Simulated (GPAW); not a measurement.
## BeSe: second-harmonic generation and kin

Aim: the second-order susceptibility of BeSe, which has no centre of inversion. The cell comes from an older database entry, whose edges can differ from later determinations, mostly by under a per cent.

Method: DFT, PBE, plane-wave PAW (GPAW data sets), scalar-relativistic, independent-particle second-harmonic generation, in GPAW 26.7.0.

The database entry behind the starting cell differs from later determinations by our own check (about 1.3 % short), so it need not match the best structure at ambient conditions.

### Step 1. Set-up

It takes space group F-43m (No. 216, cubic). Conventional cell: a = 5.070 Å, b = 5.070 Å, c = 5.070 Å, α = 90.00°, β = 90.00°, γ = 90.00°. Se has 4 Be at 2.20 Å nearest. Nearest to Be lie 4 Se at 2.20 Å. Farther neighbours and most contacts between anions are not listed.

### Step 2. Ground state

First the ground state: is it a metal or has it a gap?

This step: DFT, PBE, plane-wave PAW (GPAW data sets), scalar-relativistic, ground state (GPAW 26.7.0).

gs.py

```python
from ase import Atoms
from ase.dft.bandgap import bandgap
from gpaw import GPAW, PW, FermiDirac

atoms = Atoms(['Se', 'Be'],
              cell=[[0.000000000000, 2.535000000000, 2.535000000000],
                    [2.535000000000, 0.000000000000, 2.535000000000],
                    [2.535000000000, 2.535000000000, 0.000000000000]],
              scaled_positions=[[0.750000000000, 0.750000000000, 0.750000000000],
                                [0.000000000000, 0.000000000000, 0.000000000000]],
              pbc=[True, True, True])
atoms.calc = GPAW(mode=PW(500), xc='PBE', kpts={'size': (8, 8, 8), 'gamma': True},
                  occupations=FermiDirac(0.05), maxiter=150, txt='gs.txt')
print('energy (eV)', atoms.get_potential_energy())
print('Fermi level (eV)', atoms.calc.get_fermi_level())
print('valence electrons', atoms.calc.get_number_of_electrons())
print('gap (eV)', bandgap(atoms.calc, output=None)[0])
print('direct gap (eV)', bandgap(atoms.calc, direct=True, output=None)[0])
atoms.calc.write('gs.gpw')
```

Launch:

```sh
$ OMP_NUM_THREADS=1 python gs.py
```

Numbers of over 12 decimals in the logs are rounded to 6 here.

Log:

```text
__  _  _
 | _ |_)|_||  |
 |__||  | ||/\| - 26.7.0

Versions:
  Python: 3.12.14
  ASE:    3.29.0
  Numpy:  2.5.5
  Scipy:  1.18.1
  Libxc:  7.0.0

Input parameters:
  mode=PW(ecut=500.0),
  kpts=MonkhorstPack(size=(8, 8, 8), gamma=True),
  maxiter=150,
  occupations=Occupations(name='fermi-dirac', width=0.05, fixmagmom=False),
  xc=XC(name='PBE')

Diagonalizing LCAO Hamiltonian
Converting LCAO to pw mode

[...]
|          6 |        10.407 |     0.000 |
|          7 |        10.407 |     0.000 |

Gap: 2.527 eV
Transition (v -> c):
  (s=0, k=0, n=3, [0.00, 0.00, 0.00]) -> (s=0, k=24, n=4, [0.50, 0.50, 0.00])
Direct/indirect transitions are different
Direct gap: 4.700 eV
Transition at: (s=0, k=0, n=3, [0.00, 0.00, 0.00])

--- standard output ---
energy (eV) -8.745145
Fermi level (eV) 6.703141
valence electrons 8.0
gap (eV) 2.527012
direct gap (eV) 4.700189
[key lines of the parts left out:]
Converged in 8 steps
Free energy:      -8.745145
dipole moment: (-1.237951, -1.237951, -1.237951)  # |e|*Ang
```

The job ended after 3.5 s (1 thread of Arm Neoverse V2, shared host; peak memory 0.13 GiB).

This step gave:

| Property | Result |
| --- | --- |
| energy | -8.745 eV |
| Fermi energy | 6.703 eV |
| gap on the k-mesh | 2.527 eV |
| direct gap on the mesh | 4.700 eV |
| electrons | 8 |

There is a gap, 2.53 eV on this mesh (points off the mesh can give less).

### Step 3. Momentum matrix elements

Second-order sums need momentum matrix elements between all pairs of bands on a mesh that isn't folded by the point group.

This step: DFT, PBE, plane-wave PAW (GPAW data sets), scalar-relativistic, bands at fixed density, momentum matrix elements (GPAW 26.7.0).

nlo.py

```python
from ase.dft.bandgap import bandgap
from gpaw import GPAW, FermiDirac
from gpaw.nlopt.matrixel import make_nlodata

calc = GPAW('gs.gpw').fixed_density(kpts={'size': (10, 10, 10), 'gamma': False}, nbands=22, convergence={'bands': 16},
                                    occupations=FermiDirac(0.001), symmetry={'point_group': False, 'time_reversal': True}, txt='nlo.txt')
print('gap (eV)', bandgap(calc, output=None)[0])
print('direct gap (eV)', bandgap(calc, direct=True, output=None)[0])
print('top band over the Fermi level (eV)', min(calc.get_eigenvalues(kpt=k)[15] for k in range(len(calc.get_ibz_k_points()))) - calc.get_fermi_level())
calc.write('nlo.gpw', mode='all')
make_nlodata('nlo.gpw', ni=0, nf=16).write('mml.npz')
```

Launch:

```sh
$ OMP_NUM_THREADS=1 python nlo.py
```

Log:

```text
Diagonalizing LCAO Hamiltonian
Converting LCAO to pw mode
convergence criteria:
- Maximum integral of absolute [eigenst]ate change: 4e-08 eV^2 / valence electron
maximum number of iterations: 150

SCF iterations
|iter     |      energy | eigst |  dens |
|iter:   1||             | +2.78 |       |
|iter:   2||             | +1.22 |       |
|iter:   3||             | -1.06 |       |
|iter:   4||             | -2.68 |       |
|iter:   5||             | -4.32 |       |
|iter:   6||             | -5.60 |       |
|iter:   7||             | -7.06 |       |
[...]
Versions:
  Python: 3.12.14
  ASE:    3.29.0
  Numpy:  2.5.5
  Scipy:  1.18.1
  Libxc:  7.0.0

Input parameters:
  mode=PW(ecut=500.0),
  convergence={'bands': 16},
  gpts=array([20, 20, 20]),
  kpts=MonkhorstPack(size=(10, 10, 10), gamma=False),
  maxiter=150,
  nbands=22,
  occupations=Occupations(name='fermi-dirac', width=0.001, fixmagmom=False),
  parallel={},
  symmetry=Symmetry(point_group=False),
  xc=XC(name='PBE')

--- standard output ---
gap (eV) 2.690770
direct gap (eV) 4.777196
top band over the Fermi level (eV) 19.254556
At least 0.01 GB of memory is required on master.
Calculating momentum matrix elements for spin channel 0.
4.052520s |----------------------------------------| Time: 1.923s
```

It took 88 s on 1 thread; peak memory 0.4 GiB.

Read-outs, printed or worked out from the files:

| Quantity | Value |
| --- | --- |
| direct gap on the mesh | 4.777 eV |

### Step 4. Second-harmonic generation

The second-order response, which needs sums over three bands.

This step: DFT, PBE, plane-wave PAW (GPAW data sets), scalar-relativistic, independent-particle second-harmonic generation (GPAW 26.7.0).

shg.py

```python
import numpy as np
from gpaw.mpi import world
from gpaw.nlopt.basic import NLOData
from gpaw.nlopt.shg import get_shg

nlodata = NLOData.load('mml.npz', comm=world)
w = np.linspace(0.05, 6, 121)
for pol in ['xyz']:
    x = get_shg(nlodata, freqs=w, eta=0.05, pol=pol, eshift=0, gauge='lg', out_name=f'shg_{pol}.npy')
    np.savetxt(f'shg_{pol}.txt', np.c_[w, x[1].real * 1e12, x[1].imag * 1e12], fmt='%.5g', header='eV, Re and Im chi(2) in pm/V')
```

Launch:

```sh
$ OMP_NUM_THREADS=1 python shg.py
```

Log:

```text

--- standard output ---
Calculating SHG spectrum (in 1 cores).
Calculation in the lg gauge for element xyz.
At least 35.16 MB of memory is required.
15.199065s |----------------------------------------| Time: 7.487s
```

The job ended after 8.1 s (1 thread; peak memory 0.1 GiB).

This step gave:

```
largest chi(2) component at low energy : 4.466 pm/V
largest chi(2) at a resonance          : 188.7 pm/V
```

Table of |χ(2)(−2ω;ω,ω)|, xyz by pump photon energy:

| pump photon energy (eV) | \|χ(2)(−2ω;ω,ω)\|, xyz (pm/V) |
| --- | --- |
| 0.2 | 4.48 |
| 0.4 | 4.51 |
| 0.6 | 4.56 |
| 0.8 | 4.62 |
| 1.0 | 4.68 |
| 1.2 | 4.70 |
| 1.4 | 4.64 |
| 1.6 | 4.34 |
| 1.8 | 3.45 |
| 2.0 | 1.50 |
| 2.2 | 9.97 |
| 2.4 | 69.2 |
| 2.6 | 129 |
| 2.8 | 113 |
| 3.0 | 81.6 |
| 3.2 | 71.6 |
| 3.4 | 135 |
| 3.6 | 154 |
| 3.8 | 127 |
| 4.0 | 83.9 |
| 4.2 | 52.0 |
| 4.4 | 51.2 |
| 4.6 | 43.8 |
| 4.8 | 39.2 |
| 5.0 | 71.4 |
| 5.2 | 81.1 |
| 5.4 | 140 |
| 5.6 | 102 |
| 5.8 | 3.44 |
| 6.0 | 26.8 |

### Step 5. Shift current

Without inversion, absorption moves charge within the cell, which gives a direct current under uniform light.

This step: DFT, PBE, plane-wave PAW (GPAW data sets), scalar-relativistic, independent-particle shift current (GPAW 26.7.0).

shift.py

```python
import numpy as np
from gpaw.mpi import world
from gpaw.nlopt.basic import NLOData
from gpaw.nlopt.shift import get_shift

nlodata = NLOData.load('mml.npz', comm=world)
w = np.linspace(0.0, 8, 121)
for pol in ['xyz']:
    x = get_shift(nlodata, freqs=w, eta=0.2, pol=pol, eshift=0, Etol=0.01, out_name=f'shift_{pol}.npy')
    np.savetxt(f'shift_{pol}.txt', np.c_[w, x[1].real * 1e6], fmt='%.5g', header='eV, sigma in uA/V^2')
```

Launch:

```sh
$ OMP_NUM_THREADS=1 python shift.py
```

Log:

```text

--- standard output ---
Calculating shift current (in 1 cores).
Calculation for element xyz.
At least 35.16 MB of memory is required.
0.933409s |----------------------------------------| Time: 0.382s
```

Elapsed: 1 s, on 1 thread; peak memory 0.1 GiB.

Read-outs, printed or worked out from the files:

| Quantity | Value |
| --- | --- |
| largest shift conductivity in size | 34.86 uA/V² |

Shift-current conductivity, xyz against photon energy:

photon energy (eV), shift-current conductivity, xyz (uA/V²) and a bar from the least value:
```
      0.0        0.0 ##############################
      0.5       -0.1 ##############################
      1.0       -0.1 ##############################
      1.5       -0.2 ##############################
      2.0       -0.3 ##############################
      2.5       -0.4 ##############################
      3.0       -0.6 #############################
      3.5       -1.0 #############################
      4.0       -1.9 ############################
      4.5       -5.6 #########################
      5.0      -22.8 #########
      5.5      -29.3 ####
      6.0      -22.2 ##########
      6.5      -32.5 #
      7.0      -25.6 #######
      7.5      -33.3 
      8.0       -2.4 ############################
```

### Step 6. What came out

```json
{
  "largest chi(2) component at low energy (second-harmonic generation, xyz)": "4.47 pm/V",
  "largest shift conductivity in size (shift current)": "34.9 uA/V²"
}
```

The largest component at low energy is 4.47 pm/V; the highest resonance of the components run reaches 189 pm/V on the program's fine grid, a height that hangs on mesh and broadening. Heights and fine structure depend on the k-mesh and the broadening typed. These are independent-particle sums without local fields or excitons, and a gap that is too small makes χ(2) too large. Second-order sums converge slowly in k, and this mesh is coarse, so single components can be off by a large factor.

[Machine, clock and banner lines and Python warnings are left out of the logs.]

[Logs are printed without paths, hosts, clocks, repeated set-up lines and the standing remarks that a program may print on its own settings, such as how far it seeks lower states.]

[Hosts, paths, dates, database ids (printed as entryN), source tags and the programs' standing remarks are cut or masked in the printed files.]
